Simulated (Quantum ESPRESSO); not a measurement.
# CaO (Lime): zone-centre phonons, part 2 of 2

Which modes does CaO (Lime) have at the zone centre?

Quantum ESPRESSO 7.5; DFT LDA, scalar-relativistic, plane waves, PseudoDojo norm-conserving pseudopotentials.

So far. Step 2 (A probe with smearing): A gap of 3.5 eV opens on this mesh, so the crystal is taken as an insulator; the start stands at -7.6 GPa. Step 4 (Ground state): The cell stands at -0.001 GPa, close enough for phonons. The relaxed cell has a = 4.704 Å (conventional setting).

### 5. Zone-centre response

At q = 0 one unit cell holds all displacements; symmetry groups them into irreducible representations that are solved one by one. The response to a field gives ε∞ and the Born charges, which polar modes need.

Contents of ph.in:

```
phonons
&INPUTPH
  prefix = 'x'
  outdir = './tmp'
  fildyn = 'g.dyn'
  tr2_ph = 1.0d-18
  epsil  = .true.
/
0.000000000000 0.000000000000 0.000000000000
```

Launch:

```sh
$ OMP_NUM_THREADS=1 mpirun -n 4 ph.x -nk 4 -in ph.in > ph.out
```

The program printed:

```text
[banners, grids, parts of the stress and lines that vanish by symmetry left out]
[banner, memory and clock lines left out]
Program PHONON v.7.5

     ./tmp/x.save/

     IMPORTANT: XC functional enforced from input :
     Exchange-correlation= PW
                           (   1   4   0   0   0   0   0)
     Any further DFT definition will be discarded
     Please, verify this is what you really want

     G-vector sticks info

     Reading collected, re-writing distributed wavefunctions in ./tmp/

     Number and degeneracy of irreps per q-point
       N         xq(1)         xq(2)         xq(3)   N irreps
       1   0.000000000   0.000000000   0.000000000       2
        3   3

     Calculation of q =    0.0000000   0.0000000   0.0000000

     phonons

     bravais-lattice index     =            2
     lattice parameter (alat)  =       8.8895  a.u.
     unit-cell volume          =     175.6198 (a.u.)^3
     number of atoms/cell      =            2
     number of atomic types    =            2
     kinetic-energy cut-off    =      92.0000  Ry
     charge density cut-off    =     368.0000  Ry
     convergence threshold     =      1.0E-18
     beta                      =       0.7000
     number of iterations used =            4
     Exchange-correlation= PW
                           (   1   4   0   0   0   0   0)

     celldm(1)=    8.88951  celldm(2)=    0.00000  celldm(3)=    0.00000
     celldm(4)=    0.00000  celldm(5)=    0.00000  celldm(6)=    0.00000

     crystal axes: (cart. coord. in units of alat)
               a(1) = ( -0.5000  0.0000  0.5000 )
               a(2) = (  0.0000  0.5000  0.5000 )
               a(3) = ( -0.5000  0.5000  0.0000 )

     reciprocal axes: (cart. coord. in units 2 pi/alat)
               b(1) = ( -1.0000 -1.0000  1.0000 )
               b(2) = (  1.0000  1.0000  1.0000 )
               b(3) = ( -1.0000  1.0000 -1.0000 )

     Atoms inside the unit cell:

     Cartesian axes

     site n.  atom      mass           positions (alat units)
        1  Ca     40.0780   tau(    1) = (    0.00000    0.00000    0.00000  )
        2  O      15.9990   tau(    2) = (   -0.50000    0.50000    0.50000  )

     Computing dynamical matrix for
                    q = (   0.0000000   0.0000000   0.0000000 )

     49 Sym.Ops. (with q -> -q+G )

     G cutoff =  736.6205  (  20875 G-vectors)     FFT grid: ( 40, 40, 40)
     number of k points=    29
                       cart. coord. in units 2pi/alat
        k(    1) = (   0.0000000   0.0000000   0.0000000), wk =   0.0039062
        k(    2) = (  -0.1250000   0.1250000  -0.1250000), wk =   0.0312500
        k(    3) = (  -0.2500000   0.2500000  -0.2500000), wk =   0.0312500
        [... further k-points left out ...]

     PseudoPot. # 1 for Ca read from file:
     ./pseudo/Ca.upf
     Pseudo is Norm-conserving + core correction, Zval = 10.0
     Using radial grid of 1724 points,  6 beta functions with:
                l(1) =   0
                l(2) =   0
                l(3) =   1
                l(4) =   1
                l(5) =   2
                l(6) =   2

     PseudoPot. # 2 for O  read from file:
     ./pseudo/O.upf
     Pseudo is Norm-conserving + core correction, Zval =  6.0
     Using radial grid of  926 points,  5 beta functions with:
                l(1) =   0
                l(2) =   0
                l(3) =   1
                l(4) =   1
                l(5) =   2

     Mode symmetry, O_h (m-3m)  point group:

     Electric field:
     Dielectric constant
     Born effective charges as d Force / d E

     Atomic displacements:
     There are    2 irreducible representations

     Representation     1      3 modes -  To be done

     Representation     2      3 modes -  To be done

     Alpha used in Ewald sum =   2.8000

     Electric Fields Calculation

      iter #   1   av.it.:   6.6
      thresh= 1.000E-02 alpha_mix =  0.700 |ddv_scf|^2 =  1.832E-08

      iter #   2   av.it.:  12.9
      thresh= 1.354E-05 alpha_mix =  0.700 |ddv_scf|^2 =  1.982E-09

      iter #   3   av.it.:  12.6
      thresh= 4.452E-06 alpha_mix =  0.700 |ddv_scf|^2 =  5.459E-11

      iter #   4   av.it.:  12.6
      thresh= 7.389E-07 alpha_mix =  0.700 |ddv_scf|^2 =  1.217E-12

      iter #   5   av.it.:  12.3
      thresh= 1.103E-07 alpha_mix =  0.700 |ddv_scf|^2 =  3.269E-14

      iter #   6   av.it.:  12.3
      thresh= 1.808E-08 alpha_mix =  0.700 |ddv_scf|^2 =  1.190E-16

      iter #   7   av.it.:  12.3
      thresh= 1.091E-09 alpha_mix =  0.700 |ddv_scf|^2 =  6.624E-18

      iter #   8   av.it.:  12.4
      thresh= 2.574E-10 alpha_mix =  0.700 |ddv_scf|^2 =  1.261E-20

     End of electric fields calculation

          Dielectric constant in cartesian axis

          (       3.869324157       0.000000000      -0.000000000 )
          (       0.000000000       3.869324157       0.000000000 )
          (      -0.000000000       0.000000000       3.869324157 )

          Effective charges (d Force / dE) in cartesian axis without acoustic sum rule applied (asr)

           atom    1  Ca    Mean Z*:        2.37861
      Ex  (        2.37861        0.00000       -0.00000 )
      Ey  (        0.00000        2.37861        0.00000 )
      Ez  (       -0.00000        0.00000        2.37861 )
           atom    2  O     Mean Z*:       -2.37846
      Ex  (       -2.37846        0.00000        0.00000 )
      Ey  (        0.00000       -2.37846       -0.00000 )
      Ez  (        0.00000       -0.00000       -2.37846 )

          Effective charges Sum: Mean:        0.00015
              0.00015        0.00000        0.00000
              0.00000        0.00015       -0.00000
             -0.00000       -0.00000        0.00015

          Effective charges (d Force / dE) in cartesian axis with asr applied:
           atom    1  Ca    Mean Z*:        2.37854
      E*x (        2.37854        0.00000       -0.00000 )
      E*y (        0.00000        2.37854        0.00000 )
      E*z (       -0.00000        0.00000        2.37854 )
           atom    2  O     Mean Z*:       -2.37854
      E*x (       -2.37854       -0.00000        0.00000 )
      E*y (       -0.00000       -2.37854       -0.00000 )
      E*z (        0.00000       -0.00000       -2.37854 )

     Representation #   1 modes #   1   2   3

     Self-consistent Calculation

      iter #   1   av.it.:   7.5
      thresh= 1.000E-02 alpha_mix =  0.700 |ddv_scf|^2 =  7.594E-07

      iter #   2   av.it.:  12.7
      thresh= 8.714E-05 alpha_mix =  0.700 |ddv_scf|^2 =  1.600E-08

      iter #   3   av.it.:  13.0
      thresh= 1.265E-05 alpha_mix =  0.700 |ddv_scf|^2 =  6.824E-10

      iter #   4   av.it.:  12.9
      thresh= 2.612E-06 alpha_mix =  0.700 |ddv_scf|^2 =  1.331E-11

      iter #   5   av.it.:  13.0
      thresh= 3.649E-07 alpha_mix =  0.700 |ddv_scf|^2 =  2.090E-13

      iter #   6   av.it.:  12.7
      thresh= 4.572E-08 alpha_mix =  0.700 |ddv_scf|^2 =  5.239E-16

[...]
End of self-consistent calculation

     Convergence has been achieved

     Representation #   2 modes #   4   5   6

     Self-consistent Calculation

[...]
iter #   2   av.it.:  12.9
      thresh= 1.185E-04 alpha_mix =  0.700 |ddv_scf|^2 =  1.713E-07

      iter #   3   av.it.:  12.7
      thresh= 4.138E-05 alpha_mix =  0.700 |ddv_scf|^2 =  1.428E-09

      iter #   4   av.it.:  12.4
      thresh= 3.779E-06 alpha_mix =  0.700 |ddv_scf|^2 =  4.000E-12

      iter #   5   av.it.:  12.7
      thresh= 2.000E-07 alpha_mix =  0.700 |ddv_scf|^2 =  2.095E-14

      iter #   6   av.it.:  12.6
      thresh= 1.447E-08 alpha_mix =  0.700 |ddv_scf|^2 =  1.792E-16

      iter #   7   av.it.:  13.2
      thresh= 1.339E-09 alpha_mix =  0.700 |ddv_scf|^2 =  1.200E-18

      iter #   8   av.it.:  12.8
      thresh= 1.096E-10 alpha_mix =  0.700 |ddv_scf|^2 =  5.411E-20

     End of self-consistent calculation

     Convergence has been achieved

     Number of q in the star =    1
     List of q in the star:
          1   0.000000000   0.000000000   0.000000000

          Dielectric constant in cartesian axis

          (       3.869324157       0.000000000      -0.000000000 )
          (       0.000000000       3.869324157       0.000000000 )
          (      -0.000000000       0.000000000       3.869324157 )

          Effective charges (d Force / dE) in cartesian axis without acoustic sum rule applied (asr)

           atom    1  Ca    Mean Z*:        2.37861
      Ex  (        2.37861        0.00000       -0.00000 )
      Ey  (        0.00000        2.37861        0.00000 )
      Ez  (       -0.00000        0.00000        2.37861 )
           atom    2  O     Mean Z*:       -2.37846
      Ex  (       -2.37846        0.00000        0.00000 )
      Ey  (        0.00000       -2.37846       -0.00000 )
      Ez  (        0.00000       -0.00000       -2.37846 )

          Effective charges Sum: Mean:        0.00015
              0.00015        0.00000        0.00000
              0.00000        0.00015       -0.00000
             -0.00000       -0.00000        0.00015

          Effective charges (d Force / dE) in cartesian axis with asr applied:
           atom    1  Ca    Mean Z*:        2.37854
      E*x (        2.37854        0.00000       -0.00000 )
      E*y (        0.00000        2.37854        0.00000 )
      E*z (       -0.00000        0.00000        2.37854 )
           atom    2  O     Mean Z*:       -2.37854
      E*x (       -2.37854       -0.00000        0.00000 )
      E*y (       -0.00000       -2.37854       -0.00000 )
      E*z (        0.00000       -0.00000       -2.37854 )

     Diagonalizing the dynamical matrix

     q = (    0.000000000   0.000000000   0.000000000 )

 **************************************************************************
     freq (    1) =      -0.022759 [THz] =      -0.759154 [cm-1]
     freq (    2) =      -0.022759 [THz] =      -0.759154 [cm-1]
     freq (    3) =      -0.022759 [THz] =      -0.759154 [cm-1]
     freq (    4) =       8.720229 [THz] =     290.875522 [cm-1]
     freq (    5) =       8.720229 [THz] =     290.875522 [cm-1]
     freq (    6) =       8.720229 [THz] =     290.875522 [cm-1]
 **************************************************************************

     Mode symmetry, O_h (m-3m)  point group:

     freq (   1-   3) =         -0.8  [cm-1]   --> T_1u G_15  G_4- I
     freq (   4-   6) =        290.9  [cm-1]   --> T_1u G_15  G_4- I
```

Wall time 66 s (4 MPI ranks of Arm Neoverse V2, shared host).

This step gave:

| Property | Result |
| --- | --- |
| miss of the charge sum rule | 1.50e-4 e |
| largest acoustic frequency at the zone centre before the sum rule | -0.76 cm⁻¹ |
| highest optical zone-centre mode (no LO-TO term) | 290.9 cm⁻¹ |
| lowest optical zone-centre mode | 290.9 cm⁻¹ |
| mean high-frequency dielectric constant | 3.869 |
| largest Born charge in size (third of the trace) | 2.379 e |

Born charge (rows field, columns displacement), before the sum rule (e), principal values of the symmetric part by kind of site:

```csv
atom,atoms with these values,low,middle,high,mean
Ca1,1,2.38,2.38,2.38,2.38
O2,1,-2.38,-2.38,-2.38,-2.38
```

In full for Ca1:

```
2.38 0.00 0.00
0.00 2.38 0.00
0.00 0.00 2.38
```

High-frequency dielectric tensor:

```
3.87 0.00 0.00
0.00 3.87 0.00
0.00 0.00 3.87
```

The acoustic modes at Γ come out as far as 0.8 cm⁻¹ from zero, where they should vanish, a small numerical error; the Born charges miss their sum rule by 1.5e-4 e, which is good.

### 6. Modes with the sum rule

A rigid shift of the crystal must cost nothing, but grids and finite bases break this; the acoustic sum rule is imposed before the matrix is diagonalised again. With Born charges the intensities follow, and the static dielectric tensor.

Contents of dynmat.in:

```
&INPUT
  fildyn = 'g.dyn'
  asr    = 'simple'
  fileig = 'dynmat.eig'
  lperm  = .true.
/
```

Launch:

```sh
$ dynmat.x -in dynmat.in > dynmat.out
```

The program printed:

```text
[banner, memory and clock lines left out]
Program DYNMAT v.7.5

     Reading Dynamical Matrix from file g.dyn
     ...Force constants read
     ...epsilon and Z* read
     A direction for q was not specified:TO-LO splitting will be absent

     Polarizability (A^3 units)
     multiply by 0.511132 for Clausius-Mossotti correction
         5.942193    0.000000   -0.000000
         0.000000    5.942193    0.000000
        -0.000000    0.000000    5.942193

     IR activities are in (D/A)^2/amu units

# mode   [cm-1]    [THz]      IR
    1     -0.00   -0.0000    0.0000
    2     -0.00   -0.0000    0.0000
    3     -0.00   -0.0000    0.0000
    4    290.88    8.7204   11.4150
    5    290.88    8.7204   11.4150
    6    290.88    8.7204   11.4150

Electronic dielectric permittivity tensor (relative, adimensional)
         3.869324    0.000000   -0.000000
         0.000000    3.869324    0.000000
        -0.000000    0.000000    3.869324

 ... with zone-center polar mode contributions
        14.925870    0.000000    0.000000
         0.000000   14.925870    0.000000
         0.000000    0.000000   14.925870
```

It took 0.47 s on 1 thread.

Numbers from this step:

- mean static dielectric constant: 14.93

Unit eigenvectors of the mass-weighted matrix after the sum rule; no LO-TO term. The modes at Γ (shares of kinetic energy by element, %):

```csv
mode,frequency (cm⁻¹),symmetry,Ca %,O %
1,0.0,acoustic,71,29
2,0.0,acoustic,71,29
3,0.0,acoustic,71,29
4,290.9,T1u,29,71
5,290.9,T1u,29,71
6,290.9,T1u,29,71
```

Displacements in mode 5 (290.9 cm⁻¹), the largest set to 1:
```
Ca1  0.00  0.00 -0.40
O2   0.00  0.00  1.00
```

Degenerate modes summed, no LO-TO term. Infrared lines, with heights relative to the strongest:

```csv
position (cm⁻¹),lines merged,label,"IR intensity, relative"
291,3,T1u,100
```

Static dielectric tensor (ions relaxed, fixed cell):

```
14.93  0.00  0.00
 0.00 14.93  0.00
 0.00  0.00 14.93
```

The rule moves no optical mode by more than 0.1 cm⁻¹.

### 7. The LO-TO splitting (1 0 0)

A longitudinal polar mode sets up a macroscopic field that stiffens it; the term hangs on the direction from which q goes to zero.

Contents of dynmat.in:

```
&INPUT
  fildyn = 'g.dyn'
  asr    = 'simple'
  fileig = 'dynmat.eig'
  q(1)   = 1.0
  q(2)   = 0.0
  q(3)   = 0.0
/
```

Launch:

```sh
$ dynmat.x -in dynmat.in > dynmat.out
```

The program printed:

```text
[banner, memory and clock lines left out]
Program DYNMAT v.7.5

     Reading Dynamical Matrix from file g.dyn
     ...Force constants read
     ...epsilon and Z* read

     Polarizability (A^3 units)
     multiply by 0.511132 for Clausius-Mossotti correction
         5.942193    0.000000   -0.000000
         0.000000    5.942193    0.000000
        -0.000000    0.000000    5.942193

     IR activities are in (D/A)^2/amu units

# mode   [cm-1]    [THz]      IR
    1     -0.00   -0.0000    0.0000
    2     -0.00   -0.0000    0.0000
    3     -0.00   -0.0000    0.0000
    4    290.88    8.7204   11.4150
    5    290.88    8.7204   11.4150
    6    571.31   17.1273   11.4150
```

It took 0.47 s on 1 thread.

Numbers from this step:

| Property | Result |
| --- | --- |
| highest mode moved by the LO-TO term | 571.3 cm⁻¹ |

Zone-centre frequencies as printed; negative means imaginary. Modes:

```csv
mode,frequency (cm⁻¹)
1,0
2,0
3,0
4,290.9
5,290.9
6,571.3
```

The field moves one mode, from 291 to 571 cm⁻¹; the others stay.

### 8. Results

```yaml
space_group_after_relaxation: Fm-3m
volume_per_atom: 13.0 Å³
gap_on_the_k_mesh: 3.45 eV
highest_optical_zone_centre_mode_no_lo_to_term: 290.9 cm⁻¹
highest_mode_moved_by_the_lo_to_term: 571.3 cm⁻¹
mean_high_frequency_dielectric_constant: 3.87
largest_born_charge_in_size_third_of_the_trace: 2.38 e
mean_static_dielectric_constant: 14.9
imaginary_optical_modes_at_the_zone_centre_no_q_mesh_in_this_session: none
```

What this shows: At the LDA level the optical modes of CaO (Lime) at the zone centre (no LO-TO term) lie at 291 cm⁻¹. Along the directions run, the highest mode that the macroscopic field moves lies at 571 cm⁻¹. Lattice motion raises the mean dielectric constant from 3.869 to 14.93. The Born charge of Ca is 2.379 e against a formal charge of +2, somewhat above it. The Lyddane-Sachs-Teller relation holds: (ωLO/ωTO)² is 3.86 and ε₀/ε∞ is 3.86. These are harmonic frequencies at zero temperature: anharmonic shifts and linewidths and thermal expansion are left out.

[Host names and launcher messages were left out of these logs when they were recorded.]

[Logs are printed without paths, hosts, clocks, repeated set-up lines and the standing remarks that a program may print on its own settings, such as how far it seeks lower states.]

[Hosts, paths, dates, database ids (printed as entryN), source tags and the programs' standing remarks are cut or masked in the printed files.]
